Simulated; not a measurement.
# Direct or indirect: Te2Pd sheet (P-3m1)

```
CELL_PARAMETERS angstrom
4.02254 0.00000 0.00000
-2.01127 3.48362 0.00000
0.00000 0.00000 17.77000
ATOMIC_POSITIONS crystal
Te 0.00000 0.00000 0.57788
Te 0.66667 0.33333 0.42212
Pd 0.33333 0.66667 0.50000
```

Method: PBE, independent particles, without spin-orbit coupling, line width 0.1 eV (Gaussian). The band structure gives a fundamental gap of 0.25 eV. The spectrum of vertical transitions near the edge:

```csv
E (eV),"absorbance (%), E ∥ xy"
0.00,0.00
0.12,0.00
0.24,0.00
0.36,0.02
0.48,1.25
0.60,7.03
0.72,10.23
0.84,13.13
0.96,17.10
1.08,17.59
1.20,15.02
1.32,12.51
1.44,10.99
1.56,11.89
1.68,12.51
1.80,10.28
```

Problem. Is the gap direct or indirect, and about where do vertical transitions set in?

Solution. Indirect, by the band path, whose least direct gap is 0.57 eV. The curves fit this: they stay near zero above 0.25 eV and rise only from about 0.6 eV, though a forbidden direct transition would look alike. Lines are broadened by 0.1 eV, which spreads the edge, and phonons, which would give weak absorption from the fundamental gap up, are left out.

Note: cells built here by substitution need not match a known phase.

Run times and hardware (PBE, Te2Pd, 3 atoms, k-mesh 8×8×1, cutoff 420 eV), all on 4 threads of Intel Xeon Platinum 8259CL at 2.50GHz (Skylake/Cascade Lake), shared host:

| run | dense mesh | wall time |
| --- | --- | --- |
| cell relaxation | – | 14 s |
| SCF and bands | – | 4.4 s |
| SCF and optical response | 15×15×1 | 28 s |

[Logs are printed without paths, hosts, clocks, repeated set-up lines and the standing remarks that a program may print on its own settings, such as how far it seeks lower states.]
